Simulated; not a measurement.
# ThSiO4 (I4_1/amd):Al_Th, thermodynamic levels from a 96-atom cell

Aim: at which Fermi levels does Al_Th in ThSiO4 (I4_1/amd) change its charge? The model is a cell of 96 host atoms with 1 Th taken out and 1 Al put in.

Calculated with an electronic-structure code; place-levels on PBEsol runs: charge-transition levels and formation energies with image-charge correction and potential alignment at the atomic sites; PAW set soft_1.

### 1. Set-up

The cell holds 96 atoms: 15 Th, 16 Si, 64 O and 1 Al. Its edges and angles: a = 11.891 Å, b = 11.891 Å, c = 11.891 Å, α = 106.3°, β = 106.3°, γ = 116.0°. It derives from ThSiO4 (space group I4_1/amd). Nearest the centre at fractional (0.750, 0.750, 0.500): Al85 at 0.00 Å, O79 at 2.36 Å, O95 at 2.36 Å, O90 at 2.36 Å, O82 at 2.36 Å, O56 at 2.45 Å, O48 at 2.45 Å, O89 at 2.45 Å.

The host's dielectric constants go in as inputs: (3.70, 3.70, 3.93) for the electrons alone, (13.49, 13.49, 12.00) with the ions, from a response run on this crystal (DFPT, PBEsol) at that run's own cell.

The cell's shortest repeat is 11.9 Å.

### 2. Charge states

Levels follow from differences of total energies between charge states, each relaxed by itself.

Random displacements of about 0.05 Å break the site symmetry at the start, so that the relaxation can reach a distorted minimum if there is one. Forces are taken at the zone centre alone. The cell holds 1 electron more than the neutral one, with a uniform background that keeps it neutral on the whole.

One of the inputs; charge, spin and start change from state to state.

File qm1.relax/input.yaml:

```yaml
crystal:
  lattice:
    - [-3.56516472, 3.56516472, 3.15100378]
    - [3.56516472, -3.56516472, 3.15100378]
    - [3.56516472, 3.56516472, -3.15100378]
  atoms:
    - { symbol: Th, position: [0.5, 0.5, 0.0] }
    - { symbol: Th, position: [0.25, 0.75, 0.5] }
    - { symbol: Si, position: [0.0, 0.0, 0.0] }
    - { symbol: Si, position: [0.75, 0.25, 0.5] }
    - { symbol: O, position: [0.166937, 0.344175, 0.177237] }
    - { symbol: O, position: [0.7397, 0.416937, 0.322763] }
    - { symbol: O, position: [0.094175, 0.416937, 0.677237] }
    - { symbol: O, position: [0.166937, 0.9897, 0.822763] }
    - { symbol: O, position: [0.655825, 0.833063, 0.822763] }
    - { symbol: O, position: [0.583063, 0.2603, 0.677237] }
    - { symbol: O, position: [0.583063, 0.905825, 0.322763] }
    - { symbol: O, position: [0.0103, 0.833063, 0.177237] }
  supercell: [2, 2, 2]
  defects: [{ substitution: { at: 84, symbol: Al } }]
total_charge: -1
basis:
  ecutwfc: 420
  xc_grid: 2
hamiltonian:
  xc: pbesol
  pseudopotentials: { kind: paw, paw: { folder: soft_1 }, xc_functional: pbe }
kpoints:
  mp_grid: { grid: [1, 1, 1] }
scf:
  occupations: { method: fixed }
  max_iter: 100
output:
  forces: true
  charged_corrections:
    epsilon: [3.7, 3.7, 3.93]
    static_epsilon: [13.49, 13.49, 12.0]
    defect_position: [0.75, 0.75, 0.5]
relax:
  f_tol: 0.02
  max_steps: 60
  random_displacement: { amplitude: 0.05, seed: 9350 }
checkpoint:
  write: "../qm1.relax.run"
  compress: false
  write_wavefunctions: true
  write_every: 100000
```

Run with:

```console
> dft run input.yaml --threads 8 --pin off --max-ram 17899MiB --backend cpu --events-out ev --progress --plain --runs-dir out
```

Defect states can disperse in a cell of this size, so the energy is taken again at a 2×2×2 shifted mesh, on the relaxed structure.

The run of this state that the levels use, under PBEsol:

File qm1.semi/input.yaml:

```yaml
crystal:
  checkpoint: "../qm1.relax.run"
  host: checkpoint
total_charge: -1
basis:
  ecutwfc: 420
  xc_grid: 2
hamiltonian:
  xc: pbesol
  pseudopotentials: { kind: paw, paw: { folder: soft_1 }, xc_functional: pbe }
kpoints:
  mp_grid: { grid: [2, 2, 2], shift: [0.5, 0.5, 0.5] }
scf:
  occupations: { method: fermi_dirac, width: 0.01 }
  max_iter: 100
output:
  forces: true
  charged_corrections:
    epsilon: [3.7, 3.7, 3.93]
    static_epsilon: [13.49, 13.49, 12.0]
    defect_position: [0.75, 0.75, 0.5]
  eigenvalues: true
  eigenstates: { localisation: true }
  populations: true
checkpoint:
  read: "../qm1.relax.run"
  write: "../qm1.semi.run"
  compress: false
  write_wavefunctions: false
  write_every: 100000
```

Relaxations under PBEsol at the zone centre alone; times on 8 threads of Arm Neoverse V2, shared host:

| charge | moment (μB) | occupations | outcome | steps | largest displacement against the far atoms (Å) | time |
| --- | --- | --- | --- | --- | --- | --- |
| −1 | 0 | fixed | converged | 11 | 0.87 | 55 s |
| 0 | 1 | fixed | not converged | 2 | - | 1.7 min |
| 0 | 1 | fermi-dirac | converged | 11 | 0.68 | 2.7 min |

Single points under PBEsol at a 2×2×2 shifted mesh; times on 8 threads of Arm Neoverse V2, shared host:

| charge | moment (μB) | occupations | outcome | time |
| --- | --- | --- | --- | --- |
| −1 | 0 | fermi-dirac | converged | 77 s |
| 0 | 1 | fermi-dirac | converged | 5.1 min |

Distances (Å) from Al85 to the nearest atoms after relaxation with PBEsol:

| charge | moment (μB) | 1. | 2. | 3. | 4. | 5. | 6. |
| --- | --- | --- | --- | --- | --- | --- | --- |
| −1 | 0 | O 1.80 | O 1.80 | O 1.91 | O 1.91 | O 3.07 | O 3.07 |
| 0 | 1 | O 1.86 | O 1.93 | O 2.01 | O 2.03 | O 2.03 | Si 2.62 |

### 3. place-levels, PBEsol

A charged cell interacts with its images and the background, and its potential has another zero than the host's. place-levels removes the first by a point-charge model, screened by the static dielectric constant since the ions have relaxed around the charge, and the second by comparing potentials at atoms far from the defect.

The host is a run of the defect-free crystal in the same cutoffs, grids and k-points, so that basis and sampling errors cancel in part in the differences. The host is run in a cell of 12 atoms on a matching mesh. Its band edges are searched through the zone by a band path, so the gap is smaller than, or equal to, that on the mesh.

File levels.semi.yaml:

```yaml
host:
  run: host.semi.run
states: [qm1.semi.run, q0_M1.semi.run]
geometry_from:
  qm1.semi.run: qm1.relax.run
  q0_M1.semi.run: q0_M1.relax_smeared.run
  host.semi.run: host.relax.run
```

Run with:

```console
> dft place-levels levels.semi.yaml -- --threads 8 --pin off --max-ram 17899MiB
```

Numbers of over 12 decimals in the logs are rounded to 6 here.

The log of the run:

```text
(0/-1) 0.129 eV above the valence edge, 4.858 eV under the conduction edge
  edges by pbesol, gap 4.987 eV; the host is sampled to repeats of 25.21 Å
  the defect's cells are sampled to repeats of 25.21 Å, like sampling
  charge 0: +0.000 eV for its dipole among its images, +0.000 omitted
  states[1] (q0_M1.semi.run): levels filled in part (TS 0.009 eV): its energy is of no whole electron's
  charge -1: -242435.5063 eV with its correction of +0.464 eV, at epsilon [13.49, 13.49, 12], aligned at sites: -0.3163 eV, mean over 33 atomic sites at or beyond 5.95 Å from the defect at [0.7500, 0.7500, 0.5000], with -0.006663 for the charge's moments and [...]
  of states[1] (q0_M1.semi.run): its displacements don't fall off away from the defect: farther atoms stand 0.03 Å off the host's places. [...]
  of states[0] (qm1.semi.run): how wide its charge is, is not read beside other atoms or cores, and a band state would take no correction. [...]
```

The job ended after 0.15 s (8 threads of Arm Neoverse V2, shared host).

Levels between the charges placed, in eV above the valence top:

|  | gap (eV) | (0/−1) |
| --- | --- | --- |
| PBEsol | 4.99 | 0.13 |

Corrections by state:

| charge | moment (μB) | image terms and alignment (eV) | band filling (eV) | ε used | over the lowest of its charge, as the program ranks them, band filling apart (eV) |
| --- | --- | --- | --- | --- | --- |
| 0 | 1.0 | 0.000 | - | - | 0.000 |
| −1 | 0.0 | 0.464 | - | principal values (12.00, 13.49, 13.49) | 0.000 |

From the program's caveats on the states, each cut to its opening words:

- charge 0 (1 μB): its displacements don't fall off away from the defect: farther atoms stand 0.03 Å off the host's places
- charge −1: how wide its charge is, is not read beside other atoms or cores, and a band state would take no correction
- charge −1: its alignment with the host at atomic sites is doubtful: the mean over the far sites moves by -0.0519 eV from their farther parts to their nearer, more than [...]
- charge −1: the far atoms show a dipole or second moment of the defect's charge, for which the correction takes or leaves out 0.087 eV: further moments aren't read, and [...]
- charge −1: its displacements don't fall off away from the defect: farther atoms stand 0.028 Å off the host's places

### 4. Another choice

A choice is tested by changing it alone.

levels.semi.try.yaml is levels.semi.yaml with these lines changed:

```diff
+epsilon: 500.0
+static_epsilon: 500.0
```

Run with:

```console
> dft place-levels levels.semi.try.yaml -- --threads 8 --pin off --max-ram 17899MiB
```

The log of the run:

```text
(0/-1) 0.031 eV above the valence edge, 4.957 eV under the conduction edge
  edges by pbesol, gap 4.987 eV; the host is sampled to repeats of 25.21 Å
[... the lines on each state left out ...]
```

The job ended after 0.14 s (8 threads of Arm Neoverse V2, shared host).

The change: a very large dielectric constant, which removes the point-charge term and changes the alignment.

Levels in eV above the valence top; the changed ones are not the defect's:

|  | gap (eV) | (0/−1) |
| --- | --- | --- |
| changed | 4.99 | 0.03 |
| as set up | 4.99 | 0.13 |

The largest shift is 0.10 eV.

### 5. What came out

```json
{
  "gap of the host": "4.99 eV (PBEsol)",
  "level (0/minus 1)": "0.13 eV above the valence top",
  "lowest of the charges placed, just above the valence top (0.02 eV)": "0",
  "lowest of the charges placed, just below the conduction bottom (0.02 eV)": "−1"
}
```

In words: Of the charges placed (−1 and 0), the lowest changes at 0.13 eV (0/−1) above the valence top, in a gap of 4.99 eV. (0/−1) lies nearer to a band edge than the share of the finite-size correction in it (0.46 eV), and that correction holds for a localised charge alone. (0/−1) lies 0.13 eV from a band edge, less than the doubt on such levels. Charges above 0 and below −1 were not placed, so these runs say nothing of levels that involve them. States placed: 0 at 1 μB; −1 at 0 μB. Other spin states or structures, where not listed, weren't placed. At charge −1 the atom put in ends up to 0.9 Å from its starting place, so the name tells the start alone and the levels can join different sites. The program doubts the alignment of potentials for at least one state, a sign that the cell is small. What this leaves open: PBEsol makes the gap too small and tends to spread out bound carriers; spin–orbit coupling, which can matter with heavy atoms, is left out; force components of up to 0.11 eV/Å remain in a run at the final settings.

[Logs are printed without paths, hosts, clocks, repeated set-up lines and the standing remarks that a program may print on its own settings, such as how far it seeks lower states.]

[Hosts, paths, dates, database ids (printed as entryN), source tags and the programs' standing remarks are cut or masked in the printed files.]

[Where a table of states has a column of steps, it counts the stored structures, which are thinned; the runs took as many ionic steps or more.]

[A defect's name tells the site on which it was built; relaxed atoms can leave that site.]

[For some hosts the program warned that the k-mesh of the response run may be too coarse for force constants and the static dielectric constant; such warnings are not shown here.]
